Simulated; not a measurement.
**EuMg2Bi2: Hubbard U from linear response**

Aim: a Hubbard U for Eu in EuMg2Bi2 from linear response.

Program: an electronic-structure code. Level of theory: functionals named at each step; plane waves, collinear spin, no spin–orbit coupling. Results are calculated unless marked as measured.

This is a report of a sequence of runs, with most program output left out.

In doubt: warnings of the run leave room for a lower electronic state (step 3), so energies may not be the lowest and differences between runs may mislead.

**1. Starting point**

It takes space group P-3m1 (No. 164, trigonal). The conventional cell has a = 4.772 Å, b = 4.772 Å, c = 7.837 Å, α = 90.00°, β = 90.00°, γ = 120.00°. Nearest to Eu lie 6 Bi at 3.38 Å. Nearest to Mg lie 4 Bi at 2.92 to 2.96 Å. Nearest to Bi lie 4 Mg at 2.92 to 2.96 Å and 3 Eu at 3.38 Å. Farther neighbours are not listed.

**2. The reference order**

The response depends on the magnetic state, so a state is chosen first, with a typed U.

2 starts were run under PBE with U = 6.12 eV on Eu f; the lowest per atom is taken, and its run is shown. Energies are taken at zero occupation width.

File input.yaml:

```yaml
crystal:
  lattice:
    - [4.7716, 0.0, 0.0]
    - [-4.7716, 8.264653634, 0.0]
    - [0.0, 0.0, 7.8365]
  atoms:
    - { symbol: Eu, position: [0.0, 0.0, 0.0], spin: 7.0 }
    - { symbol: Eu, position: [0.0, 0.5, 0.0], spin: -7.0 }
    - { symbol: Mg, position: [0.666666667, 0.1666666665, 0.6276] }
    - { symbol: Mg, position: [0.666666667, 0.6666666665, 0.6276] }
    - { symbol: Mg, position: [0.333333333, 0.3333333335, 0.3724] }
    - { symbol: Mg, position: [0.333333333, 0.8333333335, 0.3724] }
    - { symbol: Bi, position: [0.666666667, 0.1666666665, 0.24992] }
    - { symbol: Bi, position: [0.666666667, 0.6666666665, 0.24992] }
    - { symbol: Bi, position: [0.333333333, 0.3333333335, 0.75008] }
    - { symbol: Bi, position: [0.333333333, 0.8333333335, 0.75008] }
magnetization:
  spin_polarized: true
kpoints:
  mp_grid: { grid: [10, 5, 5] }
hamiltonian:
  xc: pbe
  hubbard: { sites: [{ species: Eu, l: f, u_eff: 6.12 }] }
scf:
  occupations: { method: fermi_dirac, width: 0.1 }
output:
  eigenvalues: true
  write_density: true
  write_potential: true
  elf: true
  volumetric_format: npy
```

Run with:

```
dft run input.yaml --threads 2 --pin off --max-ram 5120MiB --backend cpu --events-out ev --progress --plain --runs-dir out
```

It took 5.7 min on 2 threads of Arm Neoverse V2, shared host; peak memory 3.1 GiB.

```csv
start,atoms,final state,energy (meV an atom)
parallel +,5,ferromagnetic,0.3
"compensated q=(0,1/2,0) +−",10,antiferromagnetic,0.0
```

Spin moment in the sphere by atom:

```csv
atom,spin moment in the sphere (μB)
Eu1,6.96
Eu2,-6.96
Mg3,0.00
Mg4,0.00
Mg5,0.00
Mg6,0.00
Bi7,0.00
Bi8,0.00
Bi9,0.00
Bi10,0.00
```

Spin density of the compensated q=(0,1/2,0) +− start:

Spin density in the bc plane at fractional x = 0.333, with atoms of Mg and Bi within 0.2 Å of it.

Values in units of 1e-2 e/Å³, 12 rows by 16 columns, each cell a mean:
```
 1.0  1.3  0.9  0.5  0.2  0.0 -0.2 -0.5 -1.0 -1.3 -0.9 -0.5 -0.2  0.0  0.2  0.5
 0.5  0.6  0.5  0.3  0.1  0.1  0.1 -0.2 -0.5 -0.6 -0.5 -0.3 -0.1 -0.1 -0.1  0.2
 0.2  0.3  0.2  0.0 -0.1 -0.1  0.1  0.1 -0.2 -0.3 -0.2  0.0  0.1  0.1 -0.1 -0.1
 0.1  0.1  0.1  0.0 -0.1  0.0  0.1  0.0 -0.1 -0.1 -0.1  0.0  0.1  0.0 -0.1  0.0
 0.1  0.0  0.1  0.1  0.0  0.0 -0.1 -0.1 -0.1  0.0 -0.1 -0.1  0.0  0.0  0.1  0.1
 0.1  0.0  0.0  0.1  0.1  0.1 -0.1 -0.1 -0.1  0.0  0.0 -0.1 -0.1 -0.1  0.1  0.1
 0.1  0.0 -0.1 -0.1  0.0  0.0  0.0 -0.1 -0.1  0.0  0.1  0.1  0.0  0.0  0.0  0.1
 0.0  0.0 -0.1 -0.2 -0.1 -0.1  0.0 -0.1  0.0  0.0  0.1  0.2  0.1  0.1  0.0  0.1
 0.0  0.0 -0.1 -0.1  0.0  0.0  0.0 -0.1  0.0  0.0  0.1  0.1  0.0  0.0  0.0  0.1
 0.3  0.3  0.3  0.2  0.1  0.0 -0.1 -0.2 -0.3 -0.3 -0.3 -0.2 -0.1  0.0  0.1  0.2
 0.7  1.0  0.7  0.4  0.1  0.0 -0.2 -0.3 -0.7 -1.0 -0.7 -0.4 -0.1  0.0  0.2  0.3
 1.1  1.6  1.1  0.5  0.1 -0.1 -0.2 -0.5 -1.1 -1.6 -1.1 -0.5 -0.1  0.1  0.2  0.5
```
Columns run along b (9.5 Å), rows up along c (7.8 Å). Atoms in or near the plane, at fractional coordinates: Mg at (0.33, 0.37), Mg at (0.83, 0.37), Bi at (0.33, 0.75), Bi at (0.83, 0.75).

**3. PBE**

A run without U, to see what the plain functional makes of this start.

Changes to input.yaml since step 2:

```diff
@@ -6,4 +6,4 @@
   atoms:
-    - { symbol: Eu, position: [0.0, 0.0, 0.0], spin: 7.0 }
-    - { symbol: Eu, position: [0.0, 0.5, 0.0], spin: -7.0 }
+    - { symbol: Eu, position: [0.0, 0.0, 0.0], spin: 7.7 }
+    - { symbol: Eu, position: [0.0, 0.5, 0.0], spin: -7.7 }
     - { symbol: Mg, position: [0.666666667, 0.1666666665, 0.6276] }
@@ -19,6 +19,5 @@
 kpoints:
-  mp_grid: { grid: [10, 5, 5] }
+  mp_grid: { grid: [10, 5, 6] }
 hamiltonian:
   xc: pbe
-  hubbard: { sites: [{ species: Eu, l: f, u_eff: 6.12 }] }
 scf:
@@ -27,5 +26 @@
   eigenvalues: true
-  write_density: true
-  write_potential: true
-  elf: true
-  volumetric_format: npy
```

It took 2.6 min on 2 threads; peak memory 2.8 GiB; 5.1 min of CPU time.

Read from the output:

```
magnetization  : 0 μB
final state    : antiferromagnetic
largest moment : 6.871 μB
```

**4. A changed input**

The input is changed on purpose, to see how the run answers a poor choice.

Changes to input.yaml since step 3:

```diff
@@ -24,2 +24,4 @@
   occupations: { method: fermi_dirac, width: 0.1 }
+  mixing: { algorithm: broyden, beta: 1.0, ndim: 1, preconditioner: none }
+  max_iter: 80
 output:
```

It took 4.2 min on 2 threads; peak memory 2.8 GiB.

The run was stopped unfinished when the time set aside for it ran out, so what it printed is not taken as a result.

**5. PBE, one cell**

The cheapest recipe shifts the site in the one cell.

Changes to input.yaml since step 4:

```diff
@@ -19,9 +19,8 @@
 kpoints:
-  mp_grid: { grid: [10, 5, 6] }
+  mp_grid: { grid: [8, 4, 4] }
 hamiltonian:
   xc: pbe
+  hubbard: { sites: [{ species: Eu, l: f, u_eff: linear-response }] }
 scf:
   occupations: { method: fermi_dirac, width: 0.1 }
-  mixing: { algorithm: broyden, beta: 1.0, ndim: 1, preconditioner: none }
-  max_iter: 80
 output:
```

Run time: 6.2 min. Hardware: 2 threads; peak memory 2.8 GiB; 12 min of CPU time.

The response of each shell:

```csv
site,electrons,χ₀ (1/eV),χ (1/eV),U (eV)
Eu1,6.913,-0.4631,-0.1194,6.14
Eu2,6.913,-0.4631,-0.1194,6.14
```

For Eu1 the on-site elements alone give 1/χ₀ − 1/χ = 6.22 eV, the inverses of the full matrices 5.90 eV, and the program reports 6.14 eV, after an interpolation towards a dense mesh that it makes on unshifted meshes and on single cells of several shells. The state, moments and gap printed next belong to the closing SCF at this U.

Read from the output:

| Property | Result |
| --- | --- |
| magnetization | 0 μB |
| final state | antiferromagnetic |
| largest moment | 6.962 μB |

U on Eu is 6.14 eV. All images of the site are shifted together here, so the value is not converged.

**6. PBE, q-mesh 2×1×1**

A mesh of wavevectors stands for a supercell in which the shifted site is farther from its images.

Changes to input.yaml since step 5:

```diff
@@ -22,3 +22,5 @@
   xc: pbe
-  hubbard: { sites: [{ species: Eu, l: f, u_eff: linear-response }] }
+  hubbard:
+    sites: [{ species: Eu, l: f, u_eff: linear-response }]
+    lr: { qmesh: [2, 1, 1] }
 scf:
```

The job ended after 15 min (2 threads; peak memory 4.2 GiB).

The run was stopped unfinished when the time set aside for it ran out, so what it printed is not taken as a result.

**7. All values together**

4 further runs (PBE, shifted q-mesh 2×1×1, PBE, one cell, self-consistent, PBE, q-mesh 2×1×1, all-electron-atomic projectors and PBE, q-mesh 2×1×1, ortho-atomic projectors) did not converge, ran out of time or were refused, and are not shown.

```csv
run,k-mesh,state of the response,U(Eu) (eV),largest moment at that U (μB),CPU time
PBE,10×5×6,-,0,6.87,5.1 min
"PBE, one cell",8×4×4,chosen order,6.14,6.96,12 min
```

**8. Summary of results**

| Item | Value |
| --- | --- |
| U(Eu) | 6.14 eV |

Linear response puts U for Eu in EuMg2Bi2 at 6.1 eV (PBE, one cell); no second recipe is at hand, so this account does not test its convergence. On one cell a shifted site acts on its own images, and only a mesh of wavevectors or a supercell can show how far that value is converged. The magnetic states on which the responses were measured: chosen order; 2 starts finished among the 2 run to choose the order.

[Logs and program files are shortened in this print: banners, set-up blocks, solver, clock and traceback lines can be left out without a mark of their own.]

[Logs are printed without paths, hosts, clocks, repeated set-up lines and the standing remarks that a program may print on its own settings, such as how far it seeks lower states.]

[Hosts, paths, dates, database ids (printed as entryN), source tags and the programs' standing remarks are cut or masked in the printed files.]

[Where a cell is said to come from a database of computed structures, the database is the Materials Project.]
